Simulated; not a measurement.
# Bands by layer and vacuum level of four-layer SnO, part 4 of 4

Aim: the bands that angle-resolved photoemission would see on four-layer SnO, and the vacuum level. Spin–orbit coupling is left out of the bands unless a step names it.

DFT, PBEsol, plane-wave PAW, default files, scalar-relativistic.

So far, work function, upper face (eV): step 3 (relaxing the atoms) 4.15; step 4 (bands by layer) 4.13; step 5 (a slab without images along the normal) 4.13.

### Step 6. Constant-energy maps

Analysers record intensity over the zone at fixed energy, so the same weights are taken on a square grid of wave vectors.

The input, input.yaml:

```yaml
crystal:
  lattice:
    - [3.7690399993, -0.0006077052, 0.0]
    - [0.0006094672, 3.769039999, 0.0]
    - [0.0, 0.0, 32.6606438434]
  atoms:
    - { symbol: Sn, position: [0.2499392785, 0.2499392785, 0.7460808162] }
    - { symbol: O, position: [0.2499233734, 0.7499220174, 0.7103876996] }
    - { symbol: O, position: [0.7499220174, 0.2499233734, 0.7103876996] }
    - { symbol: Sn, position: [0.7499461518, 0.7499461518, 0.6746716593] }
    - { symbol: Sn, position: [0.2500334125, 0.2500334125, 0.6051717714] }
    - { symbol: O, position: [0.7500547286, 0.250056432, 0.5697988998] }
    - { symbol: O, position: [0.250056432, 0.7500547286, 0.5697988998] }
    - { symbol: Sn, position: [0.750019019, 0.750019019, 0.5343883538] }
    - { symbol: Sn, position: [0.249980981, 0.249980981, 0.4656116462] }
    - { symbol: O, position: [0.2499452714, 0.749943568, 0.4302011002] }
    - { symbol: O, position: [0.749943568, 0.2499452714, 0.4302011002] }
    - { symbol: Sn, position: [0.7499665875, 0.7499665875, 0.3948282286] }
    - { symbol: Sn, position: [0.2500538482, 0.2500538482, 0.3253283407] }
    - { symbol: O, position: [0.7500766266, 0.2500779826, 0.2896123004] }
    - { symbol: O, position: [0.2500779826, 0.7500766266, 0.2896123004] }
    - { symbol: Sn, position: [0.7500607215, 0.7500607215, 0.2539191838] }
kpoints:
  mp_grid: { grid: [10, 10, 1] }
scf:
  occupations: { method: fermi_dirac, width: 0.05 }
  n_extra_bands: 15
hamiltonian:
  xc: pbesol
  pseudopotentials: { kind: paw }
output:
  forces: true
  write_potential: true
  volumetric_format: []
  eigenstates:
    kpoints:
      - [0.3966368, 0.3964419, 0.0]
      - [0.4569828, 0.3964517, 0.0]
      - [-0.4826711, 0.3964614, 0.0]
      - [-0.4223251, 0.3964712, 0.0]
      - [-0.361979, 0.3964809, 0.0]
      - [-0.301633, 0.3964907, 0.0]
      # [... 213 more points ...]
      - [-0.0603461, -9.8e-06, 0.0]
      - [0.0, 0.0, 0.0]
    e_range: [-3.0, 1.5]
    unfold:
      supercell_matrix: [[1, 0, 0], [0, 1, 0], [0, 0, 1]]
      layers:
        axis: 3
        edges: [0.131448, 0.360078, 0.39384, 0.60616, 0.63992, 0.868551]
```

Launch:

```sh
dft run input.yaml --threads 4 --pin off --max-ram 14336MiB --backend cpu --events-out ev --progress --plain --runs-dir out
```

Numbers of over 12 decimals in the logs are rounded to 6 here.

The program printed:

```text
[...]
Crystal: 16 atoms, lattice volume = 463.966 Å³
Basis set: ecut = 420 eV, 9045 PW (Γ), exchange–correlation on 54×54×450 points (8 copies of the dense FFT grid, shifted against one another)
Bands: 95, of which v1, the nominal top of the filled ones, is band 80 counted from 1 (79 counted from 0)
Symmetry: 4 space group operations
[...]
k-points: 31 of 100
[...]
SCF iter   1: F=—  HF=-52085.391610 eV  |F-HF|=—  |Δ(HF+E_count)|=         —  Δρ=1.10e-2  dr2=4.71e-1  ethr=1.77e-3  ⟨swp⟩=7.3  Hψ=12129  notcnv=0  defer=10
[...]
SCF iter   8: F=-52085.285029 eV  HF=-52085.285029 eV  |F-HF|=7.11e-8  |Δ(HF+E_count)|=   4.66e-7  Δρ=4.07e-6  dr2=7.63e-8  ethr=6.25e-11  ⟨swp⟩=20.5  Hψ=29937  notcnv=0
SCF 1 converged in 8 iterations: F = -52085.285029 eV  dr2 = 7.63e-8
[...]
SCF converged after 8 iterations
Free energy (F): -52085.285029 eV
[...]
Internal energy: -52085.279156 eV  (E = F + TS)
E sigma→0 (E₀):  -52085.282093 eV
Entropy (-TS):   -0.005873 eV (-0.367 meV/atom)
Fermi energy:    4.376941 eV
[...]
--- Forces (eV/Å), atoms counted from 1 ---
  atom   1  Sn    -0.00022244    -0.00022236     0.08303089
  atom   2  O      0.00042558     0.00031248     0.01596851
  atom   3  O      0.00031261     0.00042548     0.01596851
  atom   4  Sn    -0.00017842    -0.00017836     0.07322224
  atom   5  Sn     0.00009468     0.00009465     0.00152574
  atom   6  O     -0.00048727    -0.00066206     0.00096977
  atom   7  O     -0.00066221    -0.00048706     0.00096977
  atom   8  Sn     0.00049074     0.00049058     0.02774083
  atom   9  Sn    -0.00049074    -0.00049058    -0.02774083
  atom  10  O      0.00048727     0.00066206    -0.00096977
  atom  11  O      0.00066221     0.00048706    -0.00096977
  atom  12  Sn    -0.00009468    -0.00009465    -0.00152574
  atom  13  Sn     0.00017842     0.00017836    -0.07322224
  atom  14  O     -0.00042558    -0.00031248    -0.01596851
  atom  15  O     -0.00031261    -0.00042548    -0.01596851
  atom  16  Sn     0.00022244     0.00022236    -0.08303089
  max |Σ_I F_I| component: 2.71e-19 eV/Å
--- Band table (eV; the first three rows and the last of 31) ---
  k-point 0: bands = [... 76 lower, 2.3379, 3.2521, 3.9831, 4.3252, 6.0189, 6.0507, 6.1084, 6.2721, ... 11 higher]
  k-point 1: bands = [... 76 lower, 2.3859, 3.3597, 4.0134, 4.3261, 6.0817, 6.2266, 6.3434, 6.4751, ... 11 higher]
  k-point 2: bands = [... 76 lower, 2.4825, 3.4079, 3.8300, 4.0590, 5.6942, 6.2246, 6.8264, 6.9327, ... 11 higher]
  k-point 30: bands = [... 76 lower, 2.1252, 2.1252, 2.5161, 2.5161, 4.1557, 4.1557, 4.8110, 4.8110, ... 11 higher]
```

The job ended after 3.6 min (4 threads of Arm Neoverse V1, shared host; peak memory 4.3 GiB; 14 min of CPU time).

This step gave:

```yaml
free_energy: -52085.2850 eV
energy_at_zero_smearing: -52085.2821 eV
fermi_energy: 4.377 eV
```

A(k, E = +0.00 eV), top over kx and ky. Zero: Fermi level; centre [0, 0, 0]; axes [1, 0, 0], [0, 1, 0].

Ten even steps from '0' (0.014 eV⁻¹) to '9' (0.613 eV⁻¹):
```
132200000000000002231
397800000000000008893
284900000000000009472
289600000000000006982
000000000000000000000
000000000000000000000
000000000000000000000
000000001111100000000
000000013444310000000
000000014555410000000
000000014555410000000
000000014555410000000
000000013444310000000
000000001111100000000
000000000000000000000
000000000000000000000
000000000000000000000
289600000000000006982
274900000000000009482
398800000000000008793
132200000000000002231
```
Columns: kx (Å⁻¹) from -1.01 to 1.01; rows upwards: ky (Å⁻¹) from -1.01 to 1.01.

A(k, E = -0.50 eV), top over kx and ky. Zero: Fermi level; centre [0, 0, 0]; axes [1, 0, 0], [0, 1, 0].

Ten even steps from '0' (0.024 eV⁻¹) to '9' (0.935 eV⁻¹):
```
000000000000000000000
000000000000000000000
001000000000000000100
000000000000000000000
000000000000000000000
000000000000000000000
000000012333210000000
000000146999641000000
000000266434662000000
000000394343493000000
000000393444393000000
000000394343493000000
000000266434662000000
000000146999641000000
000000012333210000000
000000000000000000000
000000000000000000000
000000000000000000000
001000000000000000100
000000000000000000000
000000000000000000000
```
Columns: kx (Å⁻¹) from -1.01 to 1.01; rows upwards: ky (Å⁻¹) from -1.01 to 1.01.

Levels are drawn here with a half width of 0.1 eV, so heights of A(k,E) don't compare between steps with other widths.

In the map at +0.00 eV the intensity peaks 1.07 Å⁻¹ from the map's centre (the map runs past the first zone), and 16 % of the points pass 30 % of that peak; the grid step of 0.10 Å⁻¹ is coarse against sharp contours.

### Step 7. Other settings

This step: DFT, PBEsol, plane-wave PAW, default files, scalar-relativistic; changed: magnetization = {"spin_polarized": true}, hamiltonian.pseudopotentials = {"kind": "paw", "source": "jth"}, kpoints.mp_grid.shift = [0.5, 0.5, 0.0].

Other settings are tried.

input.yaml, the sections that differ from step 6:

```yaml
kpoints:
  mp_grid: { grid: [10, 10, 1], shift: [0.5, 0.5, 0.0] }
hamiltonian:
  xc: pbesol
  pseudopotentials: { kind: paw, source: jth }
output:
  forces: true
  write_potential: true
  volumetric_format: []
  dos:
    projected: true
    de: 0.05
    e_range: [-30, 12]
    method: { smearing: { sigma: 0.15, scheme: gaussian } }
magnetization:
  spin_polarized: true
# crystal, scf: as in step 6
```

The program printed:

```text
Error: inconsistent input (hamiltonian.pseudopotentials.source, hamiltonian.xc, hamiltonian.pseudopotentials.xc_functional): this build's library has no table of `source: jth` for `kind: paw` and the PBEsol files: it has one for `kind: paw` and the PBE files, or for `kind: paw` and the LDA files. Leave `source` out
```

It took 0.03 s on 4 threads; peak memory 0.037 GiB.

The run ended with an error.

The program's message: “Error: inconsistent input (hamiltonian.pseudopotentials.source, hamiltonian.xc, hamiltonian.pseudopotentials.xc_functional): this build's library has no table of `source: jth` for `kind: paw` and the …”

### Step 8. Summary of results

```
work function : 4.13 eV
```

What this shows: The Fermi level of four-layer SnO lies 4.13 eV below the vacuum. At 21.2 eV the valence spectrum has its highest listed peaks within 10.8 eV at 1.9 eV (O 2p), 3.1 eV (O 2p), 4.2 eV (O 2p), 5.5 eV (O 2p) and 8.8 eV (O 2p). At 1486.7 eV the valence spectrum has its highest listed peaks within 13 eV at 1.9 eV (Sn 5s), 2.6 eV (mixed, Sn 5s leading), 5.8 eV (mixed, Sn 5p leading), 6.2 eV (mixed, Sn 5p leading) and 8.7 eV (Sn 5s), and the deeper Sn 4d line at 21.6 eV is higher still (without the spin–orbit splitting that a measurement shows). The shell named is the one with most of the intensity, cross sections included, not always the one with most states there. With Coulomb interaction cut along the normal, the work function stays within 0.02 eV. The structure comes from a computed Materials Project entry, not from a measurement. Semilocal functionals put filled localised shells such as Sn 4d too near the top of the filled states. Spin–orbit coupling is left out, which matters for the heavy atoms here.

[Logs are printed without paths, hosts, clocks, repeated set-up lines and the standing remarks that a program may print on its own settings, such as how far it seeks lower states.]

[Hosts, paths, dates, database ids (printed as entryN), source tags and the programs' standing remarks are cut or masked in the printed files.]

[Maps of the electrostatic potential energy from the program leave out the sawtooth potential of an applied field or a dipole correction, so their vacuum need not be flat; work functions include it.]
